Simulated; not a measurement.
# ZnS (F-43m): Sc_Zn, q = 0

Wanted: the geometry of Sc_Zn at charge 0 in ZnS (F-43m), and the states that it brings. We take a cell of 54 host atoms with 1 Zn taken out and 1 Sc put in.

Method: plane-wave PAW DFT, r2SCAN; relaxation and single points of a defect supercell.

## (1) Set-up

The cell holds 54 atoms: 26 Zn, 27 S and 1 Sc. Its edges and angles: a = 11.435 Å, b = 11.435 Å, c = 11.435 Å, α = 60.0°, β = 60.0°, γ = 60.0°. It derives from ZnS (space group F-43m). Nearest the centre at fractional (0.667, 0.333, 0.667): Sc47 at 0.00 Å, S22 at 2.33 Å, S40 at 2.33 Å, S24 at 2.33 Å, S28 at 2.33 Å, Zn43 at 3.81 Å, Zn35 at 3.81 Å, Zn11 at 3.81 Å.

The host's dielectric constants go in as inputs: 6.09 for the electrons alone, 9.21 with the ions, computed on the host (DFPT, PBEsol, on the r2SCAN cell), and a cell off the functional's own equilibrium shifts the ionic part.

The cell's shortest repeat is 11.4 Å.

The run is spin-polarised, with the moment locked to 1 μB.

## (2) Relaxing the atoms, r2SCAN

Random displacements of about 0.05 Å break the site symmetry at the start, so that the relaxation can reach a distorted minimum if there is one. Forces are taken at one point at (¼, ¼, ¼). The electron count is odd, so at least one spin is unpaired; this run locks the moment at 1 μB.

The input, q0_M1.relax/input.yaml:

```yaml
crystal:
  lattice:
    - [0.0, 8.08548368, 8.08548368]
    - [8.08548368, 0.0, 8.08548368]
    - [8.08548368, 8.08548368, 0.0]
  atoms:
    - { symbol: Zn, position: [0.0, 0.0, 0.0] }
    - { symbol: S, position: [0.25, 0.25, 0.25] }
    - { symbol: Zn, position: [0.0, 0.0, 0.33333333] }
    - { symbol: S, position: [0.25, 0.25, 0.58333333] }
    - { symbol: Zn, position: [0.0, 0.0, 0.66666667] }
    - { symbol: S, position: [0.25, 0.25, 0.91666667] }
    - { symbol: Zn, position: [0.0, 0.33333333, 0.0] }
    - { symbol: S, position: [0.25, 0.58333333, 0.25] }
    - { symbol: Zn, position: [0.0, 0.33333333, 0.33333333] }
    - { symbol: S, position: [0.25, 0.58333333, 0.58333333] }
    - { symbol: Zn, position: [0.0, 0.33333333, 0.66666667] }
    - { symbol: S, position: [0.25, 0.58333333, 0.91666667] }
    - { symbol: Zn, position: [0.0, 0.66666667, 0.0] }
    - { symbol: S, position: [0.25, 0.91666667, 0.25] }
    - { symbol: Zn, position: [0.0, 0.66666667, 0.33333333] }
    - { symbol: S, position: [0.25, 0.91666667, 0.58333333] }
    - { symbol: Zn, position: [0.0, 0.66666667, 0.66666667] }
    - { symbol: S, position: [0.25, 0.91666667, 0.91666667] }
    - { symbol: Zn, position: [0.33333333, 0.0, 0.0] }
    - { symbol: S, position: [0.58333333, 0.25, 0.25] }
    - { symbol: Zn, position: [0.33333333, 0.0, 0.33333333] }
    - { symbol: S, position: [0.58333333, 0.25, 0.58333333] }
    - { symbol: Zn, position: [0.33333333, 0.0, 0.66666667] }
    - { symbol: S, position: [0.58333333, 0.25, 0.91666667] }
    - { symbol: Zn, position: [0.33333333, 0.33333333, 0.0] }
    - { symbol: S, position: [0.58333333, 0.58333333, 0.25] }
    - { symbol: Zn, position: [0.33333333, 0.33333333, 0.33333333] }
    - { symbol: S, position: [0.58333333, 0.58333333, 0.58333333] }
    - { symbol: Zn, position: [0.33333333, 0.33333333, 0.66666667] }
    - { symbol: S, position: [0.58333333, 0.58333333, 0.91666667] }
    - { symbol: Zn, position: [0.33333333, 0.66666667, 0.0] }
    - { symbol: S, position: [0.58333333, 0.91666667, 0.25] }
    - { symbol: Zn, position: [0.33333333, 0.66666667, 0.33333333] }
    - { symbol: S, position: [0.58333333, 0.91666667, 0.58333333] }
    - { symbol: Zn, position: [0.33333333, 0.66666667, 0.66666667] }
    - { symbol: S, position: [0.58333333, 0.91666667, 0.91666667] }
    - { symbol: Zn, position: [0.66666667, 0.0, 0.0] }
    - { symbol: S, position: [0.91666667, 0.25, 0.25] }
    - { symbol: Zn, position: [0.66666667, 0.0, 0.33333333] }
    - { symbol: S, position: [0.91666667, 0.25, 0.58333333] }
    - { symbol: Zn, position: [0.66666667, 0.0, 0.66666667] }
    - { symbol: S, position: [0.91666667, 0.25, 0.91666667] }
    - { symbol: Zn, position: [0.66666667, 0.33333333, 0.0] }
    - { symbol: S, position: [0.91666667, 0.58333333, 0.25] }
    - { symbol: Zn, position: [0.66666667, 0.33333333, 0.33333333] }
    - { symbol: S, position: [0.91666667, 0.58333333, 0.58333333] }
    - { symbol: Sc, position: [0.66666667, 0.33333333, 0.66666667], spin: 1.0 }
    - { symbol: S, position: [0.91666667, 0.58333333, 0.91666667] }
    - { symbol: Zn, position: [0.66666667, 0.66666667, 0.0] }
    - { symbol: S, position: [0.91666667, 0.91666667, 0.25] }
    - { symbol: Zn, position: [0.66666667, 0.66666667, 0.33333333] }
    - { symbol: S, position: [0.91666667, 0.91666667, 0.58333333] }
    - { symbol: Zn, position: [0.66666667, 0.66666667, 0.66666667] }
    - { symbol: S, position: [0.91666667, 0.91666667, 0.91666667] }
  host:
    repeats: [3, 3, 3]
    atoms:
      - { symbol: Zn, position: [0.0, 0.0, 0.0] }
      - { symbol: S, position: [0.75, 0.75, 0.75] }
basis:
  ecutwfc: 500
  xc_grid: 2
hamiltonian:
  xc: r2scan
  pseudopotentials: { kind: paw, paw: { folder: soft_1 } }
kpoints:
  mp_grid: { grid: [1, 1, 1], shift: [0.25, 0.25, 0.25] }
magnetization:
  spin_polarized: true
  initial_magnetization: 1
  spin_locking: { lock_magnetization: hard }
scf:
  occupations: { method: fixed }
  max_iter: 80
output:
  forces: true
  charged_corrections:
    epsilon: 6.09
    static_epsilon: 9.21
    defect_position: [0.666667, 0.333333, 0.666667]
relax:
  f_tol: 0.02
  max_steps: 80
  random_displacement: { amplitude: 0.05, seed: 8388 }
checkpoint:
  write: "../q0_M1.relax.run"
  compress: false
  write_wavefunctions: true
  write_every: 100000
```

The run is started by

```console
$ dft run input.yaml --threads 4 --pin off --max-ram 15073MiB --backend cpu --events-out ev --progress --plain --runs-dir out
```

Numbers of over 12 decimals in the logs are rounded to 6 here.

The log of the run:

```text
[... repeated set-up lines and file paths are left out, and long positions are rounded to six places ...]
Warning: This run holds its total moment fixed (magnetization.spin_locking.lock_magnetization: hard) and mixes its density by anderson or broyden (scf.mixing.algorithm, typed or taken by auto). [...]
Engine: dft, aarch64-unknown-linux-gnu
Pseudopotentials: kind: paw
Pseudopotential: Zn, paw, valence charge 12, recommended cutoff 500 eV (meta_gga), soft_1/Zn.paw
Pseudopotential: S, paw, valence charge 6, recommended cutoff 500 eV (meta_gga), soft_1/S.paw
Pseudopotential: Sc, paw, valence charge 11, recommended cutoff 500 eV (meta_gga), soft_1/Sc.paw
Functional definition: r2SCAN
  parameter k0 = 0.174
  parameter k1 = 0.065
  parameter a1 = 4.9479
  exchange = r2scan_x(k0 = k0, k1 = k1, a1 = a1)
  correlation = r2scan_c
Crystal: 54 atoms, lattice volume = 1057.178 Å³
Basis set: ecut = 500 eV, 26813 PW (Γ), exchange–correlation on 180×180×180 points (8 copies of the dense FFT grid, shifted against one another)
Bands: 297, of which v1, the nominal top of the filled ones, is band 243 counted from 1 (242 counted from 0)
Symmetry: 1 space group operations
k-points: 1
Non-local potential: Zn, projectors of the file, l = 0: 2, l = 1: 2, l = 2: 3, l = 3: 1
Non-local potential: S, projectors of the file, l = 0: 2, l = 1: 2, l = 2: 1
Non-local potential: Sc, projectors of the file, l = 0: 3, l = 1: 2, l = 2: 3, l = 3: 1
PAW form: soft (Blöchl's): semilocal exchange-correlation on the pseudo side does not see the compensation charge
PAW frozen core: Zn, regenerated for the run's functional (the file was generated under x = pbe(κ = 0.804, μ = 0.219515), c = pbe(β = 0.066725))
PAW frozen core: S, regenerated for the run's functional (the file was generated under x = pbe(κ = 0.804, μ = 0.219515), c = pbe(β = 0.066725))
PAW frozen core: Sc, regenerated for the run's functional (the file was generated under x = pbe(κ = 0.804, μ = 0.219515), c = pbe(β = 0.066725))
PAW one-centre angular grid: Zn, 590 points (default); XC on 160 Gauss nodes
PAW one-centre angular grid: S, 302 points (default); XC on 160 Gauss nodes
PAW one-centre angular grid: Sc, 590 points (default); XC on 224 Gauss nodes
Initial density: superposition of atomic densities (chi_scale 0.1, normalization cell, long waves kept (reshape's long-wave potential 0.05 eV rms))
Starting moments: Σ|m| = 1 μB on 1 of 54 sites
Initial wavefunctions: pseudopotential atomic-orbital guess
Functional: x = r2scan, c = r2scan; τ floored in thin density (d = 2e-4 eV/Å³)
SCF iter   1: F=—  HF=-113118.924238 eV  |F-HF|=—  |Δ(HF+E_count)|=         —  Δρ=2.85e-2 (↑2.84e-2 ↓2.85e-2)  dr2=3.23e1  dr2_τ=1.89e-1  dr2_m=1.59e-1  M=1.000 μB ∫|m|=1.251 μB  β_m=1.20  ethr=3.10e-3  ⟨swp⟩=5.0  Hψ=2157  notcnv=0  defer=100
preconditioner: auto → Resta (q_TF=auto, 2.396 Å⁻¹)  ε∞=5.7  [insulator: Δε(μ)=0.019 eV  Ē_g=11.460 eV  n_scr=258 (ndim 8)  ℏωp=24.9 eV  f_vac=0.000  ε∞_Penn≈5.7]
spin=Collinear: Resta preconditioning applied to the charge; magnetization (m = ρ↑ − ρ↓) channel mixes plain (no charge-response kernel on spin).
SCF iter   2: F=—  HF=-113115.437526 eV  |F-HF|=—  |Δ(HF+E_count)|=    3.49e0  Δρ=1.63e-2 (↑1.60e-2 ↓1.63e-2)  dr2=9.58e0  dr2_τ=2.73e-2  dr2_m=2.09e-2  M=1.000 μB ∫|m|=1.193 μB  β_m=1.20  ethr=3.10e-3  ⟨swp⟩=3.5  Hψ=1158  notcnv=0  defer=100  κ⁻¹=1.0e0(r=1)
SCF iter   3: F=—  HF=-113114.986435 eV  |F-HF|=—  |Δ(HF+E_count)|=   4.51e-1  Δρ=7.87e-3 (↑7.55e-3 ↓7.87e-3)  dr2=2.28e0  dr2_τ=6.04e-3  dr2_m=4.18e-3  M=1.000 μB ∫|m|=1.146 μB  β_m=1.20  ethr=1.97e-3  ⟨swp⟩=3.0  Hψ=1077  notcnv=0  defer=104  κ⁻¹=4.3e-2(r=2)
SCF iter   4: F=—  HF=-113115.149922 eV  |F-HF|=—  |Δ(HF+E_count)|=   1.63e-1  Δρ=9.23e-3 (↑9.23e-3 ↓2.87e-3)  dr2=2.94e0  dr2_τ=1.90e-2  dr2_m=1.57e-1  M=1.000 μB ∫|m|=1.103 μB  β_m=1.20  ethr=4.70e-4  ⟨swp⟩=3.5  Hψ=1152  notcnv=0  defer=105  κ⁻¹=2.8e-2(r=3)
SCF iter   5: F=—  HF=-113115.086269 eV  |F-HF|=—  |Δ(HF+E_count)|=   6.37e-2  Δρ=7.13e-3 (↑7.13e-3 ↓2.83e-3)  dr2=2.16e0  dr2_τ=1.08e-2  dr2_m=6.81e-2  M=1.000 μB ∫|m|=1.081 μB  β_m=1.20  ethr=4.70e-4  ⟨swp⟩=3.0  Hψ=990  notcnv=0  defer=104  κ⁻¹=8.5e-4(r=4)
SCF iter   6: F=—  HF=-113115.137906 eV  |F-HF|=—  |Δ(HF+E_count)|=   5.16e-2  Δρ=6.27e-3 (↑6.27e-3 ↓1.79e-3)  dr2=1.15e0  dr2_τ=1.27e-2  dr2_m=8.79e-2  M=1.000 μB ∫|m|=1.137 μB  β_m=1.20  ethr=4.45e-4  ⟨swp⟩=3.5  Hψ=1402  notcnv=0  defer=105  κ⁻¹=4.4e-4(r=5)
SCF iter   7: F=—  HF=-113115.114245 eV  |F-HF|=—  |Δ(HF+E_count)|=   2.37e-2  Δρ=4.26e-3 (↑4.26e-3 ↓1.12e-3)  dr2=5.41e-1  dr2_τ=4.23e-3  dr2_m=3.65e-2  M=1.000 μB ∫|m|=1.116 μB  β_m=1.20  ethr=2.37e-4  ⟨swp⟩=3.0  Hψ=989  notcnv=0  defer=105  κ⁻¹=3.7e-4(r=6)
SCF iter   8: F=—  HF=-113115.089975 eV  |F-HF|=—  |Δ(HF+E_count)|=   2.43e-2  Δρ=2.35e-3 (↑2.35e-3 ↓6.80e-4)  dr2=1.79e-1  dr2_τ=1.25e-3  dr2_m=1.11e-2  M=1.000 μB ∫|m|=1.109 μB  β_m=1.20  ethr=1.11e-4  ⟨swp⟩=3.5  Hψ=989  notcnv=0  defer=105  κ⁻¹=1.7e-4(r=7)
SCF iter   9: F=—  HF=-113115.081823 eV  |F-HF|=—  |Δ(HF+E_count)|=   8.15e-3  Δρ=1.45e-3 (↑1.45e-3 ↓3.22e-4)  dr2=7.00e-2  dr2_τ=4.94e-4  dr2_m=4.55e-3  M=1.000 μB ∫|m|=1.110 μB  β_m=1.20  ethr=3.69e-5  ⟨swp⟩=3.0  Hψ=894  notcnv=0  defer=105  κ⁻¹=4.4e-5(r=8)
SCF iter  10: F=—  HF=-113115.077287 eV  |F-HF|=—  |Δ(HF+E_count)|=   4.54e-3  Δρ=4.28e-4 (↑4.28e-4 ↓1.69e-4)  dr2=6.75e-3  dr2_τ=4.20e-5  dr2_m=4.10e-4  M=1.000 μB ∫|m|=1.110 μB  β_m=1.20  ethr=1.44e-5  ⟨swp⟩=3.5  Hψ=992  notcnv=0  defer=105  κ⁻¹=1.7e-5(r=8)
SCF iter  11: F=—  HF=-113115.078174 eV  |F-HF|=—  |Δ(HF+E_count)|=   8.87e-4  Δρ=1.62e-4 (↑1.62e-4 ↓1.46e-4)  dr2=1.00e-3  dr2_τ=2.90e-6  dr2_m=7.18e-6  M=1.000 μB ∫|m|=1.111 μB  β_m=1.20  ethr=1.39e-6  ⟨swp⟩=2.0  Hψ=1083  notcnv=0  defer=105  κ⁻¹=9.7e-6(r=8)
SCF iter  12: F=—  HF=-113115.078367 eV  |F-HF|=—  |Δ(HF+E_count)|=   1.93e-4  Δρ=1.27e-4 (↑1.27e-4 ↓8.15e-5)  dr2=5.48e-4  dr2_τ=3.72e-6  dr2_m=3.07e-5  M=1.000 μB ∫|m|=1.112 μB  β_m=1.20  ethr=2.07e-7  ⟨swp⟩=2.5  Hψ=990  notcnv=0  defer=105  κ⁻¹=6.9e-6(r=8)
SCF iter  13: F=—  HF=-113115.078414 eV  |F-HF|=—  |Δ(HF+E_count)|=   4.79e-5  Δρ=9.80e-5 (↑9.80e-5 ↓3.35e-5)  dr2=2.81e-4  dr2_τ=2.36e-6  dr2_m=2.26e-5  M=1.000 μB ∫|m|=1.111 μB  β_m=1.20  ethr=1.13e-7  ⟨swp⟩=2.0  Hψ=970  notcnv=0  defer=105  κ⁻¹=2.3e-6(r=8)
SCF iter  14: F=—  HF=-113115.078424 eV  |F-HF|=—  |Δ(HF+E_count)|=   9.69e-6  Δρ=2.74e-5 (↑2.74e-5 ↓2.18e-5)  dr2=2.23e-5  dr2_τ=1.77e-7  dr2_m=7.85e-7  M=1.000 μB ∫|m|=1.111 μB  β_m=1.20  ethr=5.79e-8  ⟨swp⟩=2.0  Hψ=984  notcnv=0  defer=105  κ⁻¹=2.5e-5(r=8)
[...]
SCF iter   5: F=—  HF=-113116.069899 eV  |F-HF|=—  |Δ(HF+E_count)|=   6.81e-4  Δρ=3.33e-5 (↑3.32e-5 ↓3.33e-5)  dr2=4.09e-5  dr2_τ=2.81e-7  dr2_m=8.44e-8  M=1.000 μB ∫|m|=1.130 μB  β_m=1.20  ethr=1.97e-8  ⟨swp⟩=2.0  Hψ=941  notcnv=0  defer=95  κ⁻¹=1.1e-3(r=4)
SCF iter   6: F=—  HF=-113116.069910 eV  |F-HF|=—  |Δ(HF+E_count)|=   1.10e-5  Δρ=1.16e-5 (↑1.08e-5 ↓1.16e-5)  dr2=4.93e-6  dr2_τ=3.82e-8  dr2_m=7.21e-8  M=1.000 μB ∫|m|=1.130 μB  β_m=1.20  ethr=8.43e-9  ⟨swp⟩=2.0  Hψ=984  notcnv=0  defer=95  κ⁻¹=1.2e-4(r=5)
SCF iter   7: F=—  HF=-113116.069911 eV  |F-HF|=—  |Δ(HF+E_count)|=   7.61e-7  Δρ=7.86e-6 (↑7.86e-6 ↓7.38e-6)  dr2=1.90e-6  dr2_τ=1.77e-8  dr2_m=2.83e-8  M=1.000 μB ∫|m|=1.130 μB  β_m=1.20  ethr=1.02e-9  ⟨swp⟩=2.0  Hψ=978  notcnv=0  defer=95  κ⁻¹=8.2e-5(r=6)
SCF iter   8: F=—  HF=-113116.069912 eV  |F-HF|=—  |Δ(HF+E_count)|=   5.73e-7  Δρ=5.26e-6 (↑5.26e-6 ↓4.03e-6)  dr2=6.39e-7  dr2_τ=3.95e-9  dr2_m=1.12e-8  M=1.000 μB ∫|m|=1.130 μB  β_m=1.20  ethr=3.92e-10  ⟨swp⟩=2.5  Hψ=985  notcnv=0  defer=95  κ⁻¹=1.2e-5(r=7)
SCF iter   9: F=—  HF=-113116.069912 eV  |F-HF|=—  |Δ(HF+E_count)|=   1.33e-7  Δρ=4.61e-6 (↑4.61e-6 ↓3.35e-6)  dr2=4.85e-7  dr2_τ=1.96e-9  dr2_m=6.62e-9  M=1.000 μB ∫|m|=1.130 μB  β_m=1.20  ethr=1.32e-10  ⟨swp⟩=2.0  Hψ=944  notcnv=0  defer=95  κ⁻¹=4.3e-6(r=8)
SCF iter  10: F=—  HF=-113116.069912 eV  |F-HF|=—  |Δ(HF+E_count)|=   1.07e-7  Δρ=3.42e-6 (↑3.42e-6 ↓2.58e-6)  dr2=3.02e-7  dr2_τ=6.14e-10  dr2_m=2.46e-9  M=1.000 μB ∫|m|=1.130 μB  β_m=1.20  ethr=1.00e-10  ⟨swp⟩=2.5  Hψ=985  notcnv=0  defer=95  κ⁻¹=6.1e-6(r=8)
SCF iter  11: F=—  HF=-113116.069912 eV  |F-HF|=—  |Δ(HF+E_count)|=   7.60e-8  Δρ=1.72e-6 (↑1.72e-6 ↓1.65e-6)  dr2=1.05e-7  dr2_τ=2.46e-10  dr2_m=1.62e-9  M=1.000 μB ∫|m|=1.130 μB  β_m=1.20  ethr=6.22e-11  ⟨swp⟩=2.0  Hψ=982  notcnv=0  defer=95  κ⁻¹=8.2e-6(r=8)
SCF iter  12: F=—  HF=-113116.069912 eV  |F-HF|=—  |Δ(HF+E_count)|=   9.05e-9  Δρ=9.06e-7 (↑9.06e-7 ↓6.29e-7)  dr2=1.29e-8  dr2_τ=2.38e-10  dr2_m=1.36e-9  M=1.000 μB ∫|m|=1.130 μB  β_m=1.20  ethr=2.06e-11  ⟨swp⟩=4.5  Hψ=1684  notcnv=0  κ⁻¹=1.0e-4(r=8)
SCF iter  13: F=-113116.069912 eV  HF=-113116.069912 eV  |F-HF|=4.47e-9  |Δ(HF+E_count)|=   5.81e-9  Δρ=7.77e-7 (↑7.77e-7 ↓4.73e-7)  dr2=6.69e-9  dr2_τ=1.42e-10  dr2_m=6.59e-10  M=1.000 μB ∫|m|=1.130 μB  ethr=2.67e-12  ⟨swp⟩=3.5  Hψ=1533  notcnv=0
SCF 5 converged in 13 iterations: F = -113116.069912 eV  dr2 = 6.69e-9
relax step   5: F+E_penalty+E_count = -113116.06991205 eV  Δ(F+E_penalty+E_count) = -2.636e-3 eV  max|allowed force component| = 1.008e-2 eV/Å  Δτ_max = 0.0109 Å  (13 SCF iters, accepted)
NSCF: frozen V_eff on 1 k-points
the band table was solved once a step of the walk had ended and its energy, with any forces and stress, was formed, with the checks that follow a solve (2654 applications of the Hamiltonian). They found nothing against the state; [...]
iter 1 solved again at ethr=1.38e-12 eV; its pass at ethr=3.10e-3 eV (dr2=6.68e-9 eV) is discarded
SCF iter   1: F=—  HF=-113116.069912 eV  |F-HF|=—  |Δ(HF+E_count)|=         —  Δρ=7.77e-7 (↑7.77e-7 ↓4.72e-7)  dr2=6.66e-9  dr2_τ=1.42e-10  dr2_m=6.60e-10  M=1.000 μB ∫|m|=1.130 μB  β_m=1.20  ethr=1.38e-12  ⟨swp⟩=2.0  Hψ=2125  notcnv=0
SCF iter   2: F=-113116.069912 eV  HF=-113116.069912 eV  |F-HF|=3.35e-10  |Δ(HF+E_count)|=   3.00e-9  Δρ=7.87e-7 (↑7.87e-7 ↓4.30e-7)  dr2=5.90e-9  dr2_τ=1.02e-10  dr2_m=4.60e-10  M=1.000 μB ∫|m|=1.130 μB  ethr=1.37e-12  ⟨swp⟩=3.0  Hψ=1332  notcnv=0
SCF 6 converged in 2 iterations: F = -113116.069912 eV  dr2 = 5.90e-9
NSCF: frozen V_eff on 1 k-points
the band table was solved once a step of the walk had ended and its energy, with any forces and stress, was formed, with the checks that follow a solve (1814 applications of the Hamiltonian). They found nothing against the state; [...]
SCF converged after 2 iterations
Stability not checked: this state was not tested for a lower state beside it, because the mixer in use, unlike msr1, does not test its closes by its own steps (another_mixer; see scf.mixing.algorithm and scf.lower_state_search)
Magnetization: 1.0000 μB (243.0000 up, 242.0000 down)
Absolute magnetization: 1.1301 μB (∫|ρ↑−ρ↓|, with the PAW one-centre terms)
Spin contamination: 0.0032 ħ² per cell (⟨S²⟩ above its minimum at these occupations)
Per-site moments (μB) at R_I (Å): [(3.726131792518972e-5, 0.960068), (-0.00055337, 0.955160), (5.402183698756722e-5, 0.959795), [... 51 left out ...]
Free energy (F): -113116.069912 eV
Harris-Foulkes:  -113116.069912 eV  (|F-HF|=3.35e-10)
Internal energy: -113116.069912 eV  (E = F + TS)
E sigma→0 (E₀):  -113116.069912 eV
Fermi energy:    8.766279 (↑ 8.766279, ↓ 5.597327) eV
--- Per-component energies (eV) ---
  E_band       = -193.416312
  E_kinetic    = 6882.705741
  E_local      = -60133.681951  (includes V_loc(G=0)·N_el)
  E_nonlocal   = 22559.223430
  E_hartree    = 22987.876941
  E_xc         = -4174.892480
  E_vxc        = -3864.919715  (∫ρ·V_xc dr)
  E_paw        = -67486.711798  (= ΣΔE_a)
  E_vpaw       = -11801.786892  (= ΣTr[D̂ρ^β])
  E_aug_tail   = 0.001810  (compensation charges beyond the density's cutoff)
  E_vtau       = 189.286996  (kinetic-family band-sum trace: ∫τ·v_τ [+ j·A + Jᵃ·Aᵃ] dr)
  E_ewald      = -33742.641374
  E_core_change = -7.950231  (= ΣΔE_core)
  E_smearing   = -0.000000  (= −TS)
  E_closure    = 0.000000  (closes the sum)
  Σ components = -113116.069912   (vs F -113116.069912, Δ=0.00e0)
--- Forces (eV/Å), atoms counted from 1 ---
  atom   1  Zn    -0.00215740    -0.00249362     0.00373527
  atom   2  S      0.00455251     0.00169731     0.00773792
  [... 8 atoms left out ...]
  atom  11  Zn     0.00451916    -0.00136231     0.00225069
  [... 10 atoms left out ...]
  atom  22  S      0.00295588     0.00692748     0.00819056
  [... 1 atom left out ...]
  atom  24  S      0.00462409    -0.00103614     0.01007179
  atom  25  Zn     0.00105584     0.00395755    -0.00090934
  [... 2 atoms left out ...]
  atom  28  S      0.00486363     0.00762574    -0.00049064
  [... 6 atoms left out ...]
  atom  35  Zn    -0.00358581     0.00225801    -0.00110123
  [... 4 atoms left out ...]
  atom  40  S      0.00202599    -0.00365357    -0.00339942
  [... 2 atoms left out ...]
  atom  43  Zn     0.00240482     0.00136995    -0.00192862
  [... 3 atoms left out ...]
  atom  47  Sc    -0.00663820    -0.00035100    -0.00389130
  [... 5 atoms left out ...]
  atom  53  Zn     0.00447412     0.00228493    -0.00062470
  [... 1 atom left out ...]
  max |Σ_I F_I| component: 1.19e-3 eV/Å
--- Band table (eV) ---
  k-point 0 ↑: bands = ["-43.7097", "-21.5626", "-21.4762", "-21.4538", [... 289 left out ...] "12.7606", "12.7985", "12.8363", "12.8497"]
  k-point 0 ↓: bands = ["-43.0889", "-21.3827", "-20.6107", "-20.5197", [... 289 left out ...] "12.7781", "12.8108", "12.8641", "12.8666"]
--- Relaxed structure (5 steps of the walk, 4 accepted, 0 SCFs on fresh bases) ---
  F+E_penalty+E_count = -113116.06991205 eV   max|allowed force component| = 1.008e-2 eV/Å
  atoms:
    - { symbol: Zn, position: [-0.000122, -7.134683042107945e-5, -0.000443] }
    - { symbol: S, position: [0.250629, 0.250086, 0.250004] }
    [... 8 atoms left out ...]
    - { symbol: Zn, position: [0.004408, 0.333869, 0.666492] }
    [... 10 atoms left out ...]
    - { symbol: S, position: [0.577233, 0.246401, 0.577865] }
    [... 1 atom left out ...]
    - { symbol: S, position: [0.578868, 0.244428, 0.933173] }
    - { symbol: Zn, position: [0.330554, 0.334071, 0.001829] }
    [... 2 atoms left out ...]
    - { symbol: S, position: [0.578212, 0.596522, 0.577213] }
    [... 6 atoms left out ...]
    - { symbol: Zn, position: [0.330661, 0.669697, 0.665963] }
    [... 4 atoms left out ...]
    - { symbol: S, position: [0.933655, 0.245430, 0.578538] }
    [... 2 atoms left out ...]
    - { symbol: Zn, position: [0.666796, 0.333606, 0.003477] }
    [... 3 atoms left out ...]
    - { symbol: Sc, position: [0.668438, 0.331234, 0.668114] }
    [... 5 atoms left out ...]
    - { symbol: Zn, position: [0.666426, 0.668111, 0.665597] }
    [... 1 atom left out ...]
```

Wall time 7.6 min (4 threads of Arm Neoverse V2, shared host); peak memory 5 GiB; 30 min of CPU time.

(Part 1 of 2 ends here.)

[Logs are printed without paths, hosts, clocks, repeated set-up lines and the standing remarks that a program may print on its own settings, such as how far it seeks lower states.]

[Hosts, paths, dates, database ids (printed as entryN), source tags and the programs' standing remarks are cut or masked in the printed files.]

[A defect's name tells the site on which it was built; relaxed atoms can leave that site.]

[For some hosts the program warned that the k-mesh of the response run may be too coarse for force constants and the static dielectric constant; such warnings are not shown here.]
